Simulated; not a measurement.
**V (bcc) as a reference phase**

Aim: the relaxed structure and energy per atom of V (bcc), a reference for formation energies.

Main program and level: unnamed code; plane-wave PAW DFT, PBE; relaxation of a reference phase for chemical potentials; PAW set soft_1.

### 1. Set-up

The structure is cubic, space group Im-3m (No. 229). The conventional cell has a = 3.024 Å, b = 3.024 Å, c = 3.024 Å, α = 90.00°, β = 90.00°, γ = 90.00°. Nearest to V lie 8 V at 2.62 Å.

### 2. Reference phase

Lattice and positions are set free, within the symmetry that the program keeps.

Input file pbe/input.yaml:

```yaml
crystal:
  lattice:
    - [-1.512, 1.512, 1.512]
    - [1.512, -1.512, 1.512]
    - [1.512, 1.512, -1.512]
  atoms:
    - { symbol: V, position: [0.0, 0.0, 0.0] }
basis:
  ecutwfc: 420
  xc_grid: 2
hamiltonian:
  xc: pbe
  pseudopotentials: { kind: paw, paw: { folder: soft_1 } }
kpoints:
  mp_grid: { grid: [18, 18, 18] }
scf:
  occupations: { method: fermi_dirac, width: 0.05 }
  max_iter: 150
output:
  forces: true
  stress: true
relax:
  f_tol: 0.01
  max_steps: 60
  cell: {}
checkpoint:
  write: "../pbe.run"
  compress: false
  write_wavefunctions: false
  write_every: 100000
```

Run with:

```console
$ dft run input.yaml --threads 2 --pin off --max-ram 7536MiB --backend cpu --events-out ev --progress --plain --runs-dir out
```

Numbers of over 12 decimals in the logs are rounded to 6 here.

Output:

```text
[... repeated set-up lines and file paths are left out, and long positions are rounded to six places ...]
Engine: dft, aarch64-unknown-linux-gnu
Pseudopotentials: kind: paw
Pseudopotential: V, paw, valence charge 13, recommended cutoff 420 eV (normal), soft_1/V.paw
Functional definition: PBE
  parameter kappa = 0.804
  parameter beta = 0.066725
  exchange = pbe_x(kappa = kappa, mu = beta*pi^2/3)
  correlation = pbe_c(beta = beta)
Crystal: 1 atoms, lattice volume = 13.827 Å³
Basis set: ecut = 420 eV, 249 PW (Γ), exchange–correlation on 36×36×36 points (8 copies of the dense FFT grid, shifted against one another)
Bands: 11, of which v1, the nominal top of the filled ones, is band 7 counted from 1 (6 counted from 0)
Symmetry: 48 space group operations
Space group: Im-3m (ITA 229), of the structure as read, at distance tolerance 2.4e-5 Å
k-points: 195 of 5832
Non-local potential: V, projectors of the file, l = 0: 3, l = 1: 2, l = 2: 3, l = 3: 1
PAW form: soft (Blöchl's): semilocal exchange-correlation on the pseudo side does not see the compensation charge
PAW one-centre angular grid: V, 590 points (default); XC on 64 Gauss nodes
Initial density: superposition of atomic densities (chi_scale 0.1, normalization cell)
Initial wavefunctions: pseudopotential atomic-orbital guess
Functional: x = pbe(κ = 0.804, μ = 0.219515), c = pbe(β = 0.066725)
SCF iter   1: F=—  HF=-2912.669719 eV  |F-HF|=—  |Δ(HF+E_count)|=         —  Δρ=8.18e-2  dr2=8.83e-1  ethr=3.10e-3  ⟨swp⟩=4.0  Hψ=10291  notcnv=0
preconditioner: auto → none  [metal: Δε(μ)=0.040 eV  Ē_g=6.909 eV  σ=0.050 eV  W_gap=0.19  n_scr=0 (ndim 8)  ℏωp=22.3 eV  f_vac=0.000  D(μ)=1.49/eV (n_scr^D=18)]
SCF iter   2: F=—  HF=-2912.468908 eV  |F-HF|=—  |Δ(HF+E_count)|=   2.01e-1  Δρ=4.99e-2  dr2=2.22e-1  ethr=3.10e-3  ⟨swp⟩=2.2  Hψ=5737  notcnv=0  defer=17
SCF iter   3: F=—  HF=-2912.408739 eV  |F-HF|=—  |Δ(HF+E_count)|=   6.02e-2  Δρ=1.23e-2  dr2=5.39e-3  ethr=1.70e-3  ⟨swp⟩=2.8  Hψ=4047  notcnv=0  defer=17
SCF iter   4: F=—  HF=-2912.414909 eV  |F-HF|=—  |Δ(HF+E_count)|=   6.17e-3  Δρ=1.88e-3  dr2=4.20e-4  ethr=4.14e-5  ⟨swp⟩=2.1  Hψ=3731  notcnv=0  defer=17
SCF iter   5: F=—  HF=-2912.414796 eV  |F-HF|=—  |Δ(HF+E_count)|=   1.14e-4  Δρ=8.97e-5  dr2=2.90e-7  ethr=3.23e-6  ⟨swp⟩=2.6  Hψ=3201  notcnv=0  defer=17
SCF iter   6: F=—  HF=-2912.414792 eV  |F-HF|=—  |Δ(HF+E_count)|=   3.44e-6  Δρ=6.54e-6  dr2=2.19e-9  ethr=7.69e-10  ⟨swp⟩=4.0  Hψ=5860  notcnv=0
SCF iter   7: F=-2912.414792 eV  HF=-2912.414792 eV  |F-HF|=1.55e-11  |Δ(HF+E_count)|=  2.42e-10  Δρ=6.92e-7  dr2=1.94e-11  ethr=1.68e-11  ⟨swp⟩=1.0  Hψ=6458  notcnv=0
SCF 1 converged in 7 iterations: F = -2912.414792 eV  dr2 = 1.94e-11
  greatest PAW one-centre occupation: 1.000 electrons in one spin orbital (limit 2), on the V atom at site 0 (counted from 0), in its partial waves of l = 0
relax step   1: F+E_penalty+E_count = -2912.41479232 eV  Δ(F+E_penalty+E_count) = +0.000e0 eV  max|allowed force component| = 0.000e0 eV/Å  Δτ_max = 0.0000 Å  P = -4.705 GPa  Ω = 13.827 Å³  (7 SCF iters, dr2 threshold 1.00e-7 eV, accepted)
[... the SCF cycles and remarks between the steps are left out from here to the last step ...]
relax step   2: F+E_penalty+E_count = -2912.42072036 eV  Δ(F+E_penalty+E_count) = -5.928e-3 eV  max|allowed force component| = 0.000e0 eV/Å  Δτ_max = 0.0000 Å  P = +0.742 GPa  Ω = 13.402 Å³  energy of the carried Pulay correction = +4.876e-4 eV  (5 SCF iters, dr2 threshold 1.00e-7 eV, accepted)
relax step   3: F+E_penalty+E_count = -2912.42077972 eV  Δ(F+E_penalty+E_count) = -5.935e-5 eV  max|allowed force component| = 0.000e0 eV/Å  Δτ_max = 0.0000 Å  P = -0.029 GPa  Ω = 13.458 Å³  energy of the carried Pulay correction = +4.221e-4 eV  (4 SCF iters, dr2 threshold 1.00e-7 eV, accepted)
Initial wavefunctions: pseudopotential atomic-orbital guess (no wavefunctions were taken with the density)
iter 1 solved again at ethr=5.10e-10 eV; its pass at ethr=3.10e-3 eV (dr2=6.63e-8 eV) is discarded
SCF iter   1: F=—  HF=-2912.420360 eV  |F-HF|=—  |Δ(HF+E_count)|=         —  Δρ=5.70e-5  dr2=5.19e-8  ethr=5.10e-10  ⟨swp⟩=3.0  Hψ=17206  notcnv=0
SCF iter   2: F=—  HF=-2912.420360 eV  |F-HF|=—  |Δ(HF+E_count)|=   8.11e-8  Δρ=3.73e-5  dr2=6.63e-8  ethr=3.99e-10  ⟨swp⟩=2.0  Hψ=3412  notcnv=0
SCF iter   3: F=—  HF=-2912.420360 eV  |F-HF|=—  |Δ(HF+E_count)|=   1.14e-7  Δρ=2.78e-5  dr2=8.73e-8  ethr=3.99e-10  ⟨swp⟩=2.5  Hψ=3298  notcnv=0
SCF iter   4: F=—  HF=-2912.420360 eV  |F-HF|=—  |Δ(HF+E_count)|=   2.87e-8  Δρ=2.21e-6  dr2=1.97e-10  ethr=3.99e-10  ⟨swp⟩=2.2  Hψ=3127  notcnv=0
SCF iter   5: F=-2912.420360 eV  HF=-2912.420360 eV  |F-HF|=0.00e0  |Δ(HF+E_count)|=  2.33e-10  Δρ=1.21e-7  dr2=1.40e-12  ethr=1.00e-12  ⟨swp⟩=3.0  Hψ=8439  notcnv=0
SCF 4 converged in 5 iterations: F = -2912.420360 eV  dr2 = 1.40e-12
relax step   4: F+E_penalty+E_count = -2912.42035978 eV  Δ(F+E_penalty+E_count) = +4.199e-4 eV  max|allowed force component| = 0.000e0 eV/Å  Δτ_max = 0.0000 Å  P = -0.027 GPa  Ω = 13.458 Å³  stress off target by 2.70e-2 GPa  SCF on the basis re-selected at this cell (its energy is not comparable with the rows above)  (5 SCF iters)
basis re-selected at this cell: Δ(F+E_penalty+E_count) = +4.199e-4 eV, ΔP = +0.002 GPa vs the last step (what re-selecting the basis moved, of the pressure what is left beyond the Pulay correction that the steps carried, after the strain that the cell walked [...]
SCF converged after 5 iterations
Free energy (F): -2912.420360 eV
Harris-Foulkes:  -2912.420360 eV  (|F-HF|=0.00e0)
Internal energy: -2912.405752 eV  (E = F + TS)
E sigma→0 (E₀):  -2912.413056 eV
Entropy (-TS):   -0.014608 eV (-14.608 meV/atom)
Fermi energy:    16.583861 eV
--- Per-component energies (eV) ---
  E_band       = -143.747413
  E_kinetic    = 295.754326
  E_local      = -979.895517  (includes V_loc(G=0)·N_el)
  E_nonlocal   = 81.521769
  E_hartree    = 408.273201
  E_xc         = -115.197003
  E_vxc        = -145.752510  (∫ρ·V_xc dr)
  E_paw        = -1125.292856  (= ΣΔE_a)
  E_vpaw       = -211.922757  (= ΣTr[D̂ρ^β])
  E_aug_tail   = 0.000917  (compensation charges beyond the density's cutoff)
  E_ewald      = -1477.570588
  E_smearing   = -0.014608  (= −TS)
  E_closure    = -0.000000  (closes the sum)
  Σ components = -2912.420360   (vs F -2912.420360, Δ=0.00e0)
--- Forces (eV/Å), atoms counted from 1 ---
  atom   1  V     -0.00000000     0.00000000    -0.00000000
  max |Σ_I F_I| component: 5.65e-32 eV/Å
--- Stress (GPa, compression-positive) ---
       -0.027047       0.000000      -0.000000
        0.000000      -0.027047       0.000000
       -0.000000       0.000000      -0.027047
  P = ⅓ Tr σ = -0.0270 GPa (-0.270 kbar)
--- Relaxed structure (3 steps of the walk, 3 accepted, 1 SCFs on fresh bases) ---
  F+E_penalty+E_count = -2912.42035978 eV   max|allowed force component| = 0.000e0 eV/Å   (the final SCF, on the basis selected at the relaxed cell)
  cell:  # Å, volume = 13.4580 Å³
    - [-1.498443, 1.498443, 1.498443]
    - [1.498443, -1.498443, 1.498443]
    - [1.498443, 1.498443, -1.498443]
  atoms:
    - { symbol: V, position: [0.0, 0.0, 0.0] }
```

Run time: 5.4 s. Hardware: 2 threads of Arm Neoverse V2, shared host; peak memory 0.3 GiB; 6.2 s of CPU time.

This run has no spin polarisation, although V can carry a moment.

Step by step:

```tsv
step	energy less that of the first step (eV)	largest force component (eV/Å)	pressure (GPa)	volume (Å³)
1	0.0000	0.0000	-4.70	13.83
2	-0.0059	0.0000	0.74	13.40
3	-0.0060	0.0000	-0.03	13.46
4*	-0.0056	0.0000	-0.03	13.46
```

Relaxation steps marked * repeat the geometry before them on a plane-wave basis chosen anew for their cell, so energy and pressure can jump there.

```tsv
conventional cell, symmetrised	before	after	change
a (Å)	3.024	2.997	-0.9 %
b (Å)	3.024	2.997	-0.9 %
c (Å)	3.024	2.997	-0.9 %
volume (Å³/atom)	13.83	13.46	-2.7 %
```

The relaxed structure:

```
V
1.0
    -1.49844    1.49844    1.49844
     1.49844   -1.49844    1.49844
     1.49844    1.49844   -1.49844
V
1
Direct
  0.00000 0.00000 0.00000
```

Numbers from this step:

```yaml
energy_per_atom_on_the_program_s_zero: -2912.4131 eV
```

The relaxation ends with a pressure of -0.03 GPa.

### 3. Summary of results

```
volume per atom, start and end   : 13.83 and 13.46 Å³
cell vectors at the end, lengths : 2.595, 2.595, 2.595 Å
```

The cell shrank by 2.7 % in volume. The energy per atom is on the program's own zero and has a meaning only in differences between runs alike.

[Logs are printed without paths, hosts, clocks, repeated set-up lines and the standing remarks that a program may print on its own settings, such as how far it seeks lower states.]

[Elemental Th, Pa, Ac and Ra were run at their measured lattice, without relaxation.]

[Hosts, paths, dates, database ids (printed as entryN), source tags and the programs' standing remarks are cut or masked in the printed files.]
